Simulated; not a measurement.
**Cost against accuracy in the optics of MgTe**

How far do the settings move the optical read-outs of MgTe?

Method: DFT, PBE, plane-wave PAW, default files, scalar-relativistic, independent-particle optical response without local fields.

## (1) Starting point

The structure is hexagonal, space group P6_3mc (No. 186). The conventional cell has a = 4.520 Å, b = 4.520 Å, c = 7.330 Å, α = 90.00°, β = 90.00°, γ = 120.00°. Te has 4 Mg at 2.74 to 2.82 Å nearest. Nearest to Mg lie 4 Te at 2.74 to 2.82 Å. Farther neighbours and most contacts between anions are not listed.

## (2) Spectrum

With the density converged, the vertical transitions are summed over the zone.

File input.yaml:

```yaml
crystal:
  lattice:
    - [4.52, 0.0, 0.0]
    - [-2.26, 3.9144348251, 0.0]
    - [0.0, 0.0, 7.33]
  atoms:
    - { symbol: Te, position: [0.6666666667, 0.3333333333, 0.885] }
    - { symbol: Te, position: [0.3333333333, 0.6666666667, 0.385] }
    - { symbol: Mg, position: [0.6666666667, 0.3333333333, 0.5] }
    - { symbol: Mg, position: [0.3333333333, 0.6666666667, 0.0] }
kpoints:
  mp_grid: { grid: [6, 6, 3] }
scf:
  occupations: { method: fixed }
hamiltonian:
  xc: pbe
  pseudopotentials: { kind: paw }
output:
  optics:
    e_range: [0, 22]
    de: 0.05
    sigma: 0.1
    nscf_kmesh: { grid: [9, 9, 5] }
    bands: { spectra_wanted_up_to: 22 }
```

Started as:

```bash
> dft run input.yaml --threads 4 --pin off --max-ram 8192MiB --backend cpu --events-out ev --progress --plain --runs-dir out
```

Numbers of over 12 decimals in the logs are rounded to 6 here.

Log:

```text
[...]
Crystal: 4 atoms, lattice volume = 129.691 Å³
Basis set: ecut = 420 eV, 2539 PW (Γ)
Bands: 32, of which v1, the nominal top of the filled ones, is band 26 counted from 1 (25 counted from 0)
[...]
Space group: P63mc (ITA 186), of the structure as read, at distance tolerance 5.1e-5 Å
k-points: 14 of 108 (time reversal used)
[...]
preconditioner: auto → Resta (q_TF=auto, 2.343 Å⁻¹)  ε∞=3.2  [insulator: Δε(μ)=2.552 eV  Ē_g=8.717 eV  n_scr=22 (ndim 8)  ℏωp=13.0 eV  f_vac=0.097  ε∞_Penn≈3.2]
[...]
SCF 1 converged in 10 iterations: F = -17810.976778 eV  dr2 = 1.52e-12
[...]
SCF converged after 10 iterations
Free energy (F): -17810.976778 eV
[...]
Fermi energy:    4.819026 eV
[...]
(head of the table of spectra)
# eps_inf(xx yy zz) = 6.028134 6.028134 6.169042
# eps_inf_bands = all
# eps_inf_summed_bands(xx yy zz) = 5.996388 5.996388 6.137043
# eps_inf_completed(xx yy zz) = 6.028134 6.028134 6.169042
# k_sum = mesh_cells
# eps2_relative_error = 0.0007
# eps_inf_relative_error = 0.0038
# f_sum_n_eff(xx yy zz) = 31.545599 31.545599 31.451996 of n_electrons = 52.000000
# f_sum_n_eff_momentum_only(xx yy zz) = 16.686996 16.686996 16.689637
# n_bands = 93
# n_bands_set_by = photon_energy
# valid_up_to_ev = 31.351546
# evaluated_top_ev = 108.400000
# all_electron_strengths = true
# band_completion = completed
# lanczos_steps = 5
# wanted_up_to_ev = 22.000000
# change_inside_cells = 0.0002 (estimated)
```

Wall time 92 s (4 threads of AMD EPYC 7R43, shared host); peak memory 1.6 GiB.

This step gave:

| Item | Value |
| --- | --- |
| electronic dielectric constant ε∞, mean over x, y and z (by symmetry where fewer were run) | 6.075 |
| absorption onset, first axis (α over 10⁴ cm⁻¹, or the direct gap if that lies higher) | 2.743 eV |
| main peak of Im epsilon, first axis | 4.566 eV |
| centre of weight of the strongest loss peak in the window | 14.13 eV |
| photocurrent from vertical transitions in a film 500 nm thick on a perfect mirror (two passes), AM1.5G, no front reflection, all carriers collected | 3.777 mA/cm² |
| least direct gap on the mesh | 2.561 eV |
| bands summed | 93 |
| spectra valid up to | 31.35 eV |
| program's estimate of the k-sum error in Im epsilon | 0.07 % |
| electrons in the f-sum | 31.55 |

The Im ε has structure finer than the step of the table below, so its rows give means over 1 eV, whole bins alone (the curve runs from 0 to 22 eV). Peaks (eV: height): E ∥ x or y 4.5: 21.4; E ∥ z 4.5: 19.0, 5.2: 13.2.

Im ε against photon energy; means over each step:

| photon energy (eV) | E ∥ x or y | E ∥ z |
| --- | --- | --- |
| 1 | 0 | 0 |
| 2 | 0 | 0.00202 |
| 3 | 0.586 | 0.858 |
| 4 | 7.67 | 10.2 |
| 5 | 13.2 | 11.7 |
| 6 | 8.73 | 8.15 |
| 7 | 5.30 | 5.00 |
| 8 | 2.73 | 2.70 |
| 9 | 1.45 | 1.35 |
| 10 | 0.869 | 0.906 |
| 11 | 0.531 | 0.623 |
| 12 | 0.428 | 0.458 |
| 13 | 0.458 | 0.371 |
| 14 | 0.343 | 0.328 |
| 15 | 0.341 | 0.338 |
| 16 | 0.257 | 0.252 |
| 17 | 0.196 | 0.216 |
| 18 | 0.157 | 0.169 |
| 19 | 0.130 | 0.132 |
| 20 | 0.106 | 0.0937 |
| 21 | 0.0824 | 0.0687 |

## (3) Sum at the mesh points, 8×8×5

How good is the plain sum over mesh points?

Edit input.yaml of step 2 so:

```diff
@@ -22,3 +22,4 @@
     sigma: 0.1
-    nscf_kmesh: { grid: [9, 9, 5] }
+    nscf_kmesh: { grid: [8, 8, 5] }
+    kdotp_interpolation: "off"
     bands: { spectra_wanted_up_to: 22 }
```

Log:

```text
[...]
Crystal: 4 atoms, lattice volume = 129.691 Å³
Basis set: ecut = 420 eV, 2539 PW (Γ)
Bands: 32, of which v1, the nominal top of the filled ones, is band 26 counted from 1 (25 counted from 0)
[...]
k-points: 14 of 108 (time reversal used)
[...]
SCF 1 converged in 10 iterations: F = -17810.976778 eV  dr2 = 1.52e-12
[...]
SCF converged after 10 iterations
Free energy (F): -17810.976778 eV
[...]
Fermi energy:    4.819026 eV
[...]
(head of the table of spectra)
# eps_inf(xx yy zz) = 6.048349 6.048349 6.177133
# eps_inf_bands = all
# eps_inf_summed_bands(xx yy zz) = 6.016552 6.016552 6.145122
# eps_inf_completed(xx yy zz) = 6.048349 6.048349 6.177133
# k_sum = mesh_points (output.optics.kdotp_interpolation: off)
# eps_inf_relative_error = 0.0072
# f_sum_n_eff(xx yy zz) = 31.548788 31.548788 31.468699 of n_electrons = 52.000000
# f_sum_n_eff_momentum_only(xx yy zz) = 16.695384 16.695384 16.693579
# n_bands = 93
# n_bands_set_by = photon_energy
# valid_up_to_ev = 31.541279
# evaluated_top_ev = 108.100000
# all_electron_strengths = true
# band_completion = completed
# lanczos_steps = 6
# wanted_up_to_ev = 22.000000
```

It took 19 s on 4 threads; peak memory 0.72 GiB; 70 s of CPU time.

Read-outs, printed or worked out from the files:

* electronic dielectric constant ε∞, mean over x, y and z (by symmetry where fewer were run): 6.091
* centre of weight of the strongest loss peak in the window: 14.22 eV
* spectra valid up to: 31.54 eV

The sum runs over mesh points 0.20 Å⁻¹ apart with no interpolation, so peaks are partly noise of the mesh and static values carry its error.

The Im ε, E ∥ x or y has structure finer than the step of the table below, so its rows give means over 0.5 eV, whole bins alone (the curve runs from 0 to 22 eV). Peaks (eV: height): base run 4.55: 21.4; sum at the mesh points, 8×8×5 4.45: 27.3, 5.40: 17.7.

The runs together, line E ∥ x or y. The Im ε, E ∥ x or y by photon energy; means over each step:

| photon energy (eV) | base run | sum at the mesh points, 8×8×5 |
| --- | --- | --- |
| 2.0 | 0 | 0 |
| 2.5 | 0.0294 | 0.243 |
| 3.0 | 0.626 | 0.284 |
| 3.5 | 1.54 | 1.98 |
| 4.0 | 6.87 | 6.16 |
| 4.5 | 17.3 | 18.5 |
| 5.0 | 11.2 | 8.61 |
| 5.5 | 10.3 | 12.7 |
| 6.0 | 8.89 | 9.03 |
| 6.5 | 7.27 | 7.09 |
| 7.0 | 5.16 | 4.00 |
| 7.5 | 3.52 | 3.91 |
| 8.0 | 2.76 | 3.35 |
| 8.5 | 1.93 | 1.53 |
| 9.0 | 1.43 | 1.45 |
| 9.5 | 1.10 | 1.21 |
| 10.0 | 0.868 | 0.844 |
| 10.5 | 0.671 | 0.608 |
| 11.0 | 0.515 | 0.490 |
| 11.5 | 0.441 | 0.459 |
| 12.0 | 0.416 | 0.495 |
| 12.5 | 0.463 | 0.486 |
| 13.0 | 0.475 | 0.409 |
| 13.5 | 0.389 | 0.363 |
| 14.0 | 0.321 | 0.310 |
| 14.5 | 0.384 | 0.438 |
| 15.0 | 0.338 | 0.359 |
| 15.5 | 0.283 | 0.252 |
| 16.0 | 0.263 | 0.253 |
| 16.5 | 0.215 | 0.208 |
| 17.0 | 0.195 | 0.211 |
| 17.5 | 0.183 | 0.184 |
| 18.0 | 0.155 | 0.157 |
| 18.5 | 0.139 | 0.123 |
| 19.0 | 0.129 | 0.142 |
| 19.5 | 0.121 | 0.123 |
| 20.0 | 0.105 | 0.0984 |
| 20.5 | 0.0935 | 0.101 |
| 21.0 | 0.0815 | 0.0740 |
| 21.5 | 0.0747 | 0.0759 |

ε∞ goes from 6.08 to 6.09, the least direct gap stays at 2.56 eV and the centre of weight of the strongest loss peak goes from 14.1 to 14.2 eV, in 20 % of the base run's time.

## (4) Norm-conserving files

Norm-conserving potentials need a higher cutoff and treat the core region otherwise than PAW, so they check the potentials.

This step: DFT, PBE, plane waves, norm-conserving files, scalar-relativistic, independent-particle optical response without local fields.

Edit input.yaml of step 3 so:

```diff
@@ -16,3 +16,3 @@
   xc: pbe
-  pseudopotentials: { kind: paw }
+  pseudopotentials: { kind: nc }
 output:
@@ -22,4 +22,3 @@
     sigma: 0.1
-    nscf_kmesh: { grid: [8, 8, 5] }
-    kdotp_interpolation: "off"
+    nscf_kmesh: { grid: [9, 9, 5] }
     bands: { spectra_wanted_up_to: 22 }
```

Log:

```text
[...]
Crystal: 4 atoms, lattice volume = 129.691 Å³
Basis set: ecut = 1142.878222 eV, 11429 PW (Γ)
Bands: 32, of which v1, the nominal top of the filled ones, is band 26 counted from 1 (25 counted from 0)
[...]
k-points: 14 of 108 (time reversal used)
[...]
SCF 1 converged in 8 iterations: F = -9162.949072 eV  dr2 = 9.76e-9
[...]
SCF converged after 8 iterations
Free energy (F): -9162.949072 eV
[...]
Fermi energy:    4.844292 eV
[...]
(head of the table of spectra)
# eps_inf(xx yy zz) = 6.048193 6.048193 6.188723
# eps_inf_bands = all
# eps_inf_summed_bands(xx yy zz) = 6.013219 6.013219 6.153422
# eps_inf_completed(xx yy zz) = 6.048193 6.048193 6.188723
# k_sum = mesh_cells
# eps2_relative_error = 0.0010
# eps_inf_relative_error = 0.0038
# f_sum_n_eff(xx yy zz) = 32.123087 32.123087 32.004226 of n_electrons = 52.000000
# f_sum_n_eff_momentum_only(xx yy zz) = 37.757308 37.757308 37.606615
# n_bands = 95
# n_bands_set_by = photon_energy
# valid_up_to_ev = 31.986035
# evaluated_top_ev = 108.600000
# band_completion = completed
# lanczos_steps = 8
# wanted_up_to_ev = 22.000000
# change_inside_cells = 0.0003 (estimated)
```

The job ended after 3.3 min (4 threads; peak memory 2.5 GiB; 12 min of CPU time).

Numbers from this step:

```
electronic dielectric constant ε∞, mean over x, y and z (by symmetry where fewer were run)                                                          : 6.095
absorption onset, first axis (α over 10⁴ cm⁻¹, or the direct gap if that lies higher)                                                               : 2.735 eV
main peak of Im epsilon, first axis                                                                                                                 : 4.563 eV
centre of weight of the strongest loss peak in the window                                                                                           : 14.11 eV
photocurrent from vertical transitions in a film 500 nm thick on a perfect mirror (two passes), AM1.5G, no front reflection, all carriers collected : 3.846 mA/cm²
least direct gap on the mesh                                                                                                                        : 2.555 eV
bands summed                                                                                                                                        : 95
spectra valid up to                                                                                                                                 : 31.99 eV
program's estimate of the k-sum error in Im epsilon                                                                                                 : 0.1 %
electrons in the f-sum                                                                                                                              : 32.12
```

The Im ε, E ∥ x or y has structure finer than the step of the table below, so its rows give means over 1 eV, whole bins alone (the curve runs from 0 to 22 eV). Peaks (eV: height): base run 4.5: 21.4; norm-conserving files 4.5: 21.5.

The runs together, line E ∥ x or y. Table of Im ε, E ∥ x or y by photon energy; means over each step:

| photon energy (eV) | base run | norm-conserving files |
| --- | --- | --- |
| 2 | 0 | 0 |
| 3 | 0.586 | 0.597 |
| 4 | 7.67 | 7.77 |
| 5 | 13.2 | 13.2 |
| 6 | 8.73 | 8.73 |
| 7 | 5.30 | 5.29 |
| 8 | 2.73 | 2.73 |
| 9 | 1.45 | 1.45 |
| 10 | 0.869 | 0.869 |
| 11 | 0.531 | 0.532 |
| 12 | 0.428 | 0.429 |
| 13 | 0.458 | 0.459 |
| 14 | 0.343 | 0.344 |
| 15 | 0.341 | 0.341 |
| 16 | 0.257 | 0.257 |
| 17 | 0.196 | 0.197 |
| 18 | 0.157 | 0.158 |
| 19 | 0.130 | 0.130 |
| 20 | 0.106 | 0.107 |
| 21 | 0.0824 | 0.0829 |

ε∞ goes from 6.08 to 6.10, the least direct gap goes from 2.56 to 2.55 eV, the onset stays at 2.74 eV and the main peak hardly moves (4.566 to 4.563 eV), at 2.1 times the base run's time.

## (5) The ladder

Times are for 4 threads of AMD EPYC 7R43, shared host. The series side by side:

| no. | run | electronic dielectric constant ε∞, mean over x, y and z (by symmetry where fewer were run) | centre of weight of the strongest loss peak in the window (eV) | least direct gap on the mesh (eV) | time | memory (GiB) |
| --- | --- | --- | --- | --- | --- | --- |
| 1 | spectrum | 6.075 | 14.13 | 2.561 | 92 s | 1.6 |
| 2 | sum at the mesh points, 8×8×5 (k not converged) | 6.091 | 14.22 | 2.561 | 19 s | 0.72 |
| 3 | norm-conserving files | 6.095 | 14.11 | 2.555 | 3.3 min | 2.5 |

## (6) Results

```json
{
 "electronic dielectric constant ε∞, mean over x, y and z (by symmetry where fewer were run) (independent particles)": "6.08",
 "absorption onset, first axis (α over 10⁴ cm⁻¹, or the direct gap if that lies higher)": "2.74 eV",
 "main peak of Im epsilon, first axis": "4.57 eV",
 "centre of weight of the strongest loss peak in the window, first axis": "14.1 eV",
 "photocurrent from vertical transitions in a film 500 nm thick on a perfect mirror (two passes), AM1.5G, no front reflection, all carriers collected": "3.78 mA/cm²"
}
```

ε∞ changes by under 1 % in “norm-conserving files” and “sum at the mesh points, 8×8×5”. The absorption coefficient passes 10⁴ cm⁻¹ at 2.74 eV, inside the visible range. Excitons and phonon-assisted transitions are missing, and so are local fields; PBE gaps are as a rule too small, which pulls the onset down and ε∞ up. In the base run ε includes the program's bounded estimate of what the bands above those summed add. Spin-orbit coupling is left out although heavy atoms are present.

[Logs are printed without paths, hosts, clocks, repeated set-up lines and the standing remarks that a program may print on its own settings, such as how far it seeks lower states.]

[Hosts, paths, dates, database ids (printed as entryN), source tags and the programs' standing remarks are cut or masked in the printed files.]
